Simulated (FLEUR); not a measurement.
# GdOF: parallel and opposed starts

A self-consistent run ends on one state, which hangs on the start. Several orders of GdOF are started in FLEUR and their energies compared.

Calculated with FLEUR MaX-R8.1; PBE with U = 6 eV on Gd f; all-electron FLAPW, Dirac cores, scalar-relativistic bands.

Most raw output is cut from this account.

### Step 1. The starting structure

It takes space group R-3m (No. 166, trigonal). Conventional cell: a = 3.861 Å, b = 3.861 Å, c = 19.259 Å, α = 90.00°, β = 90.00°, γ = 120.00°. Nearest to Gd lie 4 O at 2.30 to 2.31 Å and 4 F at 2.47 Å. Nearest to O lie 4 Gd at 2.30 to 2.31 Å. Nearest to F lie 4 Gd at 2.47 Å. Farther neighbours and most contacts between anions are not listed.

As a file:

```xyz
6
Lattice="1.9304 1.1145 6.4197 -1.9304 1.1145 6.4197 0.0000 -2.2290 6.4197" Properties=species:S:1:pos:R:3 pbc="T T T"
Gd    0.0000    0.0000    4.6518
Gd    0.0000    0.0000   14.6074
O     0.0000    0.0000    2.3464
O     0.0000    0.0000   16.9128
F     0.0000    0.0000    7.1250
F     0.0000    0.0000   12.1342
```

The cell comes from a database of computed structures and need not be the stable phase.

### Step 2. Run 1 (ferro ++)

The parallel start is the test of whether parallel moments hold. A Hubbard U acts on the open shell, since semilocal functionals spread its electrons too much.

The file n_mmp_mat seeds the f occupations with whole cubic orbitals by Hund's first rule, so that the U acts from the first pass. inpgen writes inp.xml from crystal.txt; cutoffs, mixing, functional, smearing and local orbitals are then set in the file. The k list default-1 (kpts.xml, not shown) is a Γ-centred 6×6×6 mesh; where the ranks do not divide the number of points, some are split in two of half the weight.

Input file inp.xml:

```
<?xml version="1.0" encoding="UTF-8" standalone="no"?>
<fleurInput fleurInputVersion="0.39">
   <comment>
      GdOF
   </comment>
   <calculationSetup>
      <cutoffs Kmax="3.92" Gmax="11.8" GmaxXC="11.8" numbands="0"/>
      <scfLoop itmax="130" minDistance="0.0001" maxIterBroyd="15" imix="Anderson" alpha="0.05" precondParam="0.0" spinf="2.0" sdNocoIR="T"/>
      <coreElectrons ctail="T" frcor="F" kcrel="0" coretail_lmax="0"/>
      <xcFunctional name="pbe" relativisticCorrections="F"/>
      <magnetism jspins="2"/>
      <soc l_soc="F" theta="0.0" phi="0.0" spav="F"/>
      <expertModes spex="0" secvar="F"/>
      <geometryOptimization l_f="F" forcealpha="1.0" forcemix="BFGS" epsdisp="0.00001" epsforce="0.00001"/>
      <ldaU l_linMix="F" mixParam="0.05" spinf="1.0"/>
   </calculationSetup>
   <cell>
      <bzIntegration valenceElectrons="62.0" mode="hist" fermiSmearingEnergy="0.00183747">
         <kPointListSelection listName="default-1"/>
         <xi:include xmlns:xi="http://www.w3.org/2001/XInclude" href="kpts.xml"> </xi:include>
      </bzIntegration>
      <xi:include xmlns:xi="http://www.w3.org/2001/XInclude" href="sym.xml"> </xi:include>
      <bulkLattice scale="1.0">
         <bravaisMatrix>
            <row-1>    3.6478717315880766     2.1060997262013488    12.1315391094746392</row-1>
            <row-2>   -3.6478717315880766     2.1060997262013488    12.1315391094746392</row-2>
            <row-3>    0.0000000000000000    -4.2121994524026976    12.1315391094746392</row-3>
         </bravaisMatrix>
      </bulkLattice>
   </cell>
   <atomSpecies>
      <species name="Gadolinium7.001" element="Gd" atomicNumber="64">
         <mtSphere radius="2.71" gridPoints="895" logIncrement="0.015"/>
         <atomicCutoffs lmax="10" lnonsphr="8"/>
         <electronConfig flipSpins="F">
            <coreConfig>(1s1/2) (2s1/2) (2p1/2) (2p3/2) (3s1/2) (3p1/2) (3p3/2) (4s1/2) (3d3/2) (3d5/2) (4p1/2) (4p3/2) (4d3/2) (4d5/2)</coreConfig>
            <valenceConfig>(5s1/2) (5p1/2) (5p3/2) (6s1/2) (4f5/2) (4f7/2) (5d3/2) (5d5/2)</valenceConfig>
            <stateOccupation state="(4f5/2)" spinUp="2.5005" spinDown="0.4995"/>
            <stateOccupation state="(4f7/2)" spinUp="4.0" spinDown="0.0"/>
            <stateOccupation state="(5d3/2)" spinUp="0.4" spinDown="0.0"/>
            <stateOccupation state="(5d5/2)" spinUp="0.6" spinDown="0.0"/>
         </electronConfig>
         <energyParameters s="6" p="6" d="5" f="4"/>
         <ldaU l="3" U="6.0" J="0.0" l_amf="F"/>
         <lo type="SCLO" l="0" n="5" eDeriv="0"/>
         <lo type="SCLO" l="1" n="5" eDeriv="0"/>
      </species>
      <species name="Oxygen (O)" element="O" atomicNumber="8">
         <mtSphere radius="1.53" gridPoints="507" logIncrement="0.021"/>
         <atomicCutoffs lmax="6" lnonsphr="4"/>
         <electronConfig flipSpins="F">
            <coreConfig>(1s1/2)</coreConfig>
            <valenceConfig>(2s1/2) (2p1/2) (2p3/2)</valenceConfig>
            <stateOccupation state="(2p1/2)" spinUp="0.666667" spinDown="0.666667"/>
            <stateOccupation state="(2p3/2)" spinUp="1.333333" spinDown="1.333333"/>
         </electronConfig>
         <energyParameters s="2" p="2" d="3" f="4"/>
      </species>
      <species name="Fluorine (F)" element="F" atomicNumber="9">
         <mtSphere radius="1.84" gridPoints="609" logIncrement="0.018"/>
         <atomicCutoffs lmax="8" lnonsphr="6"/>
         <electronConfig flipSpins="F">
            <coreConfig>(1s1/2)</coreConfig>
            <valenceConfig>(2s1/2) (2p1/2) (2p3/2)</valenceConfig>
            <stateOccupation state="(2p1/2)" spinUp="0.833333" spinDown="0.833333"/>
            <stateOccupation state="(2p3/2)" spinUp="1.666667" spinDown="1.666667"/>
         </electronConfig>
         <energyParameters s="2" p="2" d="3" f="4"/>
      </species>
   </atomSpecies>
   <atomGroups>
      <atomGroup species="Gadolinium7.001">
         <relPos label="                   1">.2415341300 .2415341300 .2415341300</relPos>
         <relPos label="                   2">-.2415341300 -.2415341300 -.2415341300</relPos>
         <force calculate="T" relaxXYZ="TTT"/>
      </atomGroup>
      <atomGroup species="Oxygen (O)">
         <relPos label="                   3">.1218324600 .1218324600 .1218324600</relPos>
         <relPos label="                   4">-.1218324600 -.1218324600 -.1218324600</relPos>
         <force calculate="T" relaxXYZ="TTT"/>
      </atomGroup>
      <atomGroup species="Fluorine (F)">
         <relPos label="                   5">.3699505700 .3699505700 .3699505700</relPos>
         <relPos label="                   6">-.3699505700 -.3699505700 -.3699505700</relPos>
         <force calculate="T" relaxXYZ="TTT"/>
      </atomGroup>
   </atomGroups>
   <output dos="F" band="F" slice="F">
      <bandDOS minEnergy="-.5*Htr" maxEnergy="0.5*Htr" sigma="0.015" storeEVData="T"/>
      <plotting iplot="0" polar="F">
         <plot TwoD="T" vec1="  1.0  0.0  0.0" vec2="  0.0  1.0  0.0" vec3="  0.0  0.0  1.0" zero="  0.0  0.0  0.0" file="plot"/>
      </plotting>
      <moessbauerParams electricFieldGradient="F" isomerShift="F" coreHyperfine="F" valenceHyperfine="F"/>
   </output>
</fleurInput>
```

Input file crystal.txt:

```
GdOF
&input film=F cartesian=F /
1.93037058868  1.11449997901  6.41973403000
-1.93037058868  1.11449997901  6.41973403000
0.00000000000  -2.22899995802  6.41973403000
1.8897261246
1.0 1.0 1.0

6
64 0.24153413000  0.24153413000  0.24153413000 : 7.001
64 0.75846587000  0.75846587000  0.75846587000 : 7.001
8 0.12183246000  0.12183246000  0.12183246000
8 0.87816754000  0.87816754000  0.87816754000
9 0.36995057000  0.36995057000  0.36995057000
9 0.63004943000  0.63004943000  0.63004943000

&kpt div1=6 div2=6 div3=6 gamma=T /
```

Started as:

```
> OMP_NUM_THREADS=1 inpgen -f crystal.txt > inpgen.log  # inp.xml is then edited as shown
> OMP_NUM_THREADS=1 mpirun -n 4 fleur_MPI > fleur.log
```

It took 78 s on 4 MPI ranks of Arm Neoverse V1, shared host; peak memory 0.36 GiB.

Spin moment in the muffin-tin sphere by atom:

```csv
atom,spin moment in the muffin-tin sphere (μB)
Gd1,7.00
Gd2,7.00
O3,-0.03
O4,-0.03
F5,-0.01
F6,-0.01
```

This step gave:

- free energy: -623464.4850 eV
- program's band gap on this mesh (in a metal only a level spacing): 4.744 eV
- magnetization: 14 μB
- final state: ferromagnetic

After 20 cycles the largest moment stands at 7.00 μB.

### Step 3. Order 2, typed as antiferro +-

Another pattern of signs weighs the neighbour shells otherwise.

inp.xml: that of step 2 with these lines changed.

```diff
@@ -47,2 +47,18 @@
       </species>
+      <species name="Gadolinium-7.001" element="Gd" atomicNumber="64">
+         <mtSphere radius="2.71" gridPoints="895" logIncrement="0.015"/>
+         <atomicCutoffs lmax="10" lnonsphr="8"/>
+         <electronConfig flipSpins="F">
+            <coreConfig>(1s1/2) (2s1/2) (2p1/2) (2p3/2) (3s1/2) (3p1/2) (3p3/2) (4s1/2) (3d3/2) (3d5/2) (4p1/2) (4p3/2) (4d3/2) (4d5/2)</coreConfig>
+            <valenceConfig>(5s1/2) (5p1/2) (5p3/2) (6s1/2) (4f5/2) (4f7/2) (5d3/2) (5d5/2)</valenceConfig>
+            <stateOccupation state="(4f5/2)" spinUp="0.4995" spinDown="2.5005"/>
+            <stateOccupation state="(4f7/2)" spinUp="0.0" spinDown="4.0"/>
+            <stateOccupation state="(5d3/2)" spinUp="0.0" spinDown="0.4"/>
+            <stateOccupation state="(5d5/2)" spinUp="0.0" spinDown="0.6"/>
+         </electronConfig>
+         <energyParameters s="6" p="6" d="5" f="4"/>
+         <ldaU l="3" U="6.0" J="0.0" l_amf="F"/>
+         <lo type="SCLO" l="0" n="5" eDeriv="0"/>
+         <lo type="SCLO" l="1" n="5" eDeriv="0"/>
+      </species>
       <species name="Oxygen (O)" element="O" atomicNumber="8">
@@ -73,2 +89,5 @@
          <relPos label="                   1">.2415341300 .2415341300 .2415341300</relPos>
+         <force calculate="T" relaxXYZ="TTT"/>
+      </atomGroup>
+      <atomGroup species="Gadolinium-7.001">
          <relPos label="                   2">-.2415341300 -.2415341300 -.2415341300</relPos>
@@ -78,2 +97,5 @@
          <relPos label="                   3">.1218324600 .1218324600 .1218324600</relPos>
+         <force calculate="T" relaxXYZ="TTT"/>
+      </atomGroup>
+      <atomGroup species="Oxygen (O)">
          <relPos label="                   4">-.1218324600 -.1218324600 -.1218324600</relPos>
@@ -83,2 +105,5 @@
          <relPos label="                   5">.3699505700 .3699505700 .3699505700</relPos>
+         <force calculate="T" relaxXYZ="TTT"/>
+      </atomGroup>
+      <atomGroup species="Fluorine (F)">
          <relPos label="                   6">-.3699505700 -.3699505700 -.3699505700</relPos>
```

crystal.txt: that of step 2 with these lines changed.

```diff
@@ -10,3 +10,3 @@
 64 0.24153413000  0.24153413000  0.24153413000 : 7.001
-64 0.75846587000  0.75846587000  0.75846587000 : 7.001
+64 0.75846587000  0.75846587000  0.75846587000 : -7.001
 8 0.12183246000  0.12183246000  0.12183246000
```

It took 2.4 min on 4 MPI ranks; peak memory 0.51 GiB.

Spin moment in the muffin-tin sphere by atom:

```csv
atom,spin moment in the muffin-tin sphere (μB)
Gd1,7.00
Gd2,-7.00
O3,0.01
O4,-0.01
F5,0.00
F6,0.00
```

This step gave:

```yaml
free_energy: -623464.4871 eV
program_s_band_gap_on_this_mesh_in_a_metal_only_a_level_spacing: 4.893 eV
magnetization: 0 μB
final_state: antiferromagnetic
```

It lies 1.04 meV a seeded atom under the first start, and its largest moment is 7.00 μB against 7.00 μB.

### Step 4. A faulty input

An input with a fault is tried, to see how the program answers.

inp.xml: that of step 2 with these lines changed.

```diff
@@ -7,6 +7,6 @@
       <cutoffs Kmax="3.92" Gmax="11.8" GmaxXC="11.8" numbands="0"/>
-      <scfLoop itmax="130" minDistance="0.0001" maxIterBroyd="15" imix="Anderson" alpha="0.05" precondParam="0.0" spinf="2.0" sdNocoIR="T"/>
+      <scfLoop itmax="60" minDistance="0.0001" maxIterBroyd="15" imix="Anderson" alpha="0.05" precondParam="0.0" spinf="2.0" sdNocoIR="T"/>
       <coreElectrons ctail="T" frcor="F" kcrel="0" coretail_lmax="0"/>
       <xcFunctional name="pbe" relativisticCorrections="F"/>
-      <magnetism jspins="2"/>
+      <magnetism jspins="1" l_noco="T"/>
       <soc l_soc="F" theta="0.0" phi="0.0" spav="F"/>
```

crystal.txt is that of step 2.

The job ended after 2.5 s (4 MPI ranks; peak memory 0.12 GiB).

The program refused the input before any cycle.

The program's message: “l_noco=T requires jspins=2”

The fault in the input: non-collinear spins with one spin channel.

Non-collinear spins need jspins = 2.

### Step 5. Ranking

Free energies are divided by the number of seeded atoms.

Orders:

```csv
start,final state,typed order kept,energy over the lowest (meV a seeded atom),largest sphere moment (μB),net moment (μB a primitive cell),mesh matched,CPU time (s)
ferro ++,ferromagnetic,yes,1.038,6.998,14,yes,311
antiferro +-,antiferromagnetic,yes,0,7.001,0,yes,567.7
```

### Step 6. Spin–orbit coupling, moments along [001]

Spin–orbit coupling ties the spins to the lattice and lets orbital moments form.

A new self-consistent run of the start antiferro +-, with the moments along z. Here n_mmp_mat seeds f states of whole m by Hund's three rules.

inp.xml: that of step 2 with these lines changed.

```diff
@@ -6,3 +6,3 @@
    <calculationSetup>
-      <cutoffs Kmax="3.92" Gmax="11.8" GmaxXC="11.8" numbands="0"/>
+      <cutoffs Kmax="3.92" Gmax="11.8" GmaxXC="11.8" numbands="182"/>
       <scfLoop itmax="130" minDistance="0.0001" maxIterBroyd="15" imix="Anderson" alpha="0.05" precondParam="0.0" spinf="2.0" sdNocoIR="T"/>
@@ -11,3 +11,3 @@
       <magnetism jspins="2"/>
-      <soc l_soc="F" theta="0.0" phi="0.0" spav="F"/>
+      <soc l_soc="T" theta="0.0" phi="0.0" spav="F"/>
       <expertModes spex="0" secvar="F"/>
@@ -47,2 +47,18 @@
       </species>
+      <species name="Gadolinium-7.001" element="Gd" atomicNumber="64">
+         <mtSphere radius="2.71" gridPoints="895" logIncrement="0.015"/>
+         <atomicCutoffs lmax="10" lnonsphr="8"/>
+         <electronConfig flipSpins="F">
+            <coreConfig>(1s1/2) (2s1/2) (2p1/2) (2p3/2) (3s1/2) (3p1/2) (3p3/2) (4s1/2) (3d3/2) (3d5/2) (4p1/2) (4p3/2) (4d3/2) (4d5/2)</coreConfig>
+            <valenceConfig>(5s1/2) (5p1/2) (5p3/2) (6s1/2) (4f5/2) (4f7/2) (5d3/2) (5d5/2)</valenceConfig>
+            <stateOccupation state="(4f5/2)" spinUp="0.4995" spinDown="2.5005"/>
+            <stateOccupation state="(4f7/2)" spinUp="0.0" spinDown="4.0"/>
+            <stateOccupation state="(5d3/2)" spinUp="0.0" spinDown="0.4"/>
+            <stateOccupation state="(5d5/2)" spinUp="0.0" spinDown="0.6"/>
+         </electronConfig>
+         <energyParameters s="6" p="6" d="5" f="4"/>
+         <ldaU l="3" U="6.0" J="0.0" l_amf="F"/>
+         <lo type="SCLO" l="0" n="5" eDeriv="0"/>
+         <lo type="SCLO" l="1" n="5" eDeriv="0"/>
+      </species>
       <species name="Oxygen (O)" element="O" atomicNumber="8">
@@ -73,2 +89,5 @@
          <relPos label="                   1">.2415341300 .2415341300 .2415341300</relPos>
+         <force calculate="T" relaxXYZ="TTT"/>
+      </atomGroup>
+      <atomGroup species="Gadolinium-7.001">
          <relPos label="                   2">-.2415341300 -.2415341300 -.2415341300</relPos>
@@ -78,2 +97,5 @@
          <relPos label="                   3">.1218324600 .1218324600 .1218324600</relPos>
+         <force calculate="T" relaxXYZ="TTT"/>
+      </atomGroup>
+      <atomGroup species="Oxygen (O)">
          <relPos label="                   4">-.1218324600 -.1218324600 -.1218324600</relPos>
@@ -83,2 +105,5 @@
          <relPos label="                   5">.3699505700 .3699505700 .3699505700</relPos>
+         <force calculate="T" relaxXYZ="TTT"/>
+      </atomGroup>
+      <atomGroup species="Fluorine (F)">
          <relPos label="                   6">-.3699505700 -.3699505700 -.3699505700</relPos>
```

crystal.txt: that of step 2 with these lines changed.

```diff
@@ -10,3 +10,3 @@
 64 0.24153413000  0.24153413000  0.24153413000 : 7.001
-64 0.75846587000  0.75846587000  0.75846587000 : 7.001
+64 0.75846587000  0.75846587000  0.75846587000 : -7.001
 8 0.12183246000  0.12183246000  0.12183246000
@@ -16,2 +16,3 @@
 
+&soc 0.0000000 0.0000000 /
 &kpt div1=6 div2=6 div3=6 gamma=T /
```

The job ended after 12 min (4 MPI ranks; peak memory 1.1 GiB; 48 min of CPU time).

Spin moment in the muffin-tin sphere by atom:

```csv
atom,spin moment in the muffin-tin sphere (μB)
Gd1,6.99
Gd2,-6.99
O3,0.01
O4,-0.01
F5,0.00
F6,0.00
```

Read from the output:

```
free energy                                                       : -623465.2498 eV
program's band gap on this mesh (in a metal only a level spacing) : 4.845 eV
magnetization                                                     : 0 μB
final state                                                       : antiferromagnetic
orbital moment along the spin                                     : 0 μB
```

Orbital moment in the sphere, along the spin axis by atom:

```csv
atom,"orbital moment in the sphere, along the spin axis (μB)"
Gd1,0.0034
Gd2,-0.0034
O3,0.0002
O4,-0.0002
F5,0.0000
F6,0.0000
```

### Step 7. Summary of results

- lowest state found: antiferromagnetic (typed antiferro +-)
- largest site spin moment: 7.00 μB
- next finished state: ferromagnetic, 1.04 meV a seeded atom higher
- orbital moment on the atom of largest spin, along its spin (spin–orbit run): 0.00343 μB
- spin plus orbital moment: Gd 6.99 μB

The lowest state found is antiferromagnetic, reached from the start antiferro +-, with moments up to 7.00 μB. The two lowest states lie so close that the mesh, the functional or spin–orbit coupling could swap them. The shell is near half filling, where Hund's rules give no orbital moment. This is the lowest of 2 finished starts, no proof of the ground state. The f shell is half filled, so the spin-only picture is fair.

[Logs and program files are shortened in this print: banners, set-up blocks, solver, clock and traceback lines can be left out without a mark of their own.]

[Logs are printed without paths, hosts, clocks, repeated set-up lines and the standing remarks that a program may print on its own settings, such as how far it seeks lower states.]

[Hosts, paths, dates, database ids (printed as entryN), source tags and the programs' standing remarks are cut or masked in the printed files.]

[Where a cell is said to come from a database of computed structures, the database is the Materials Project.]
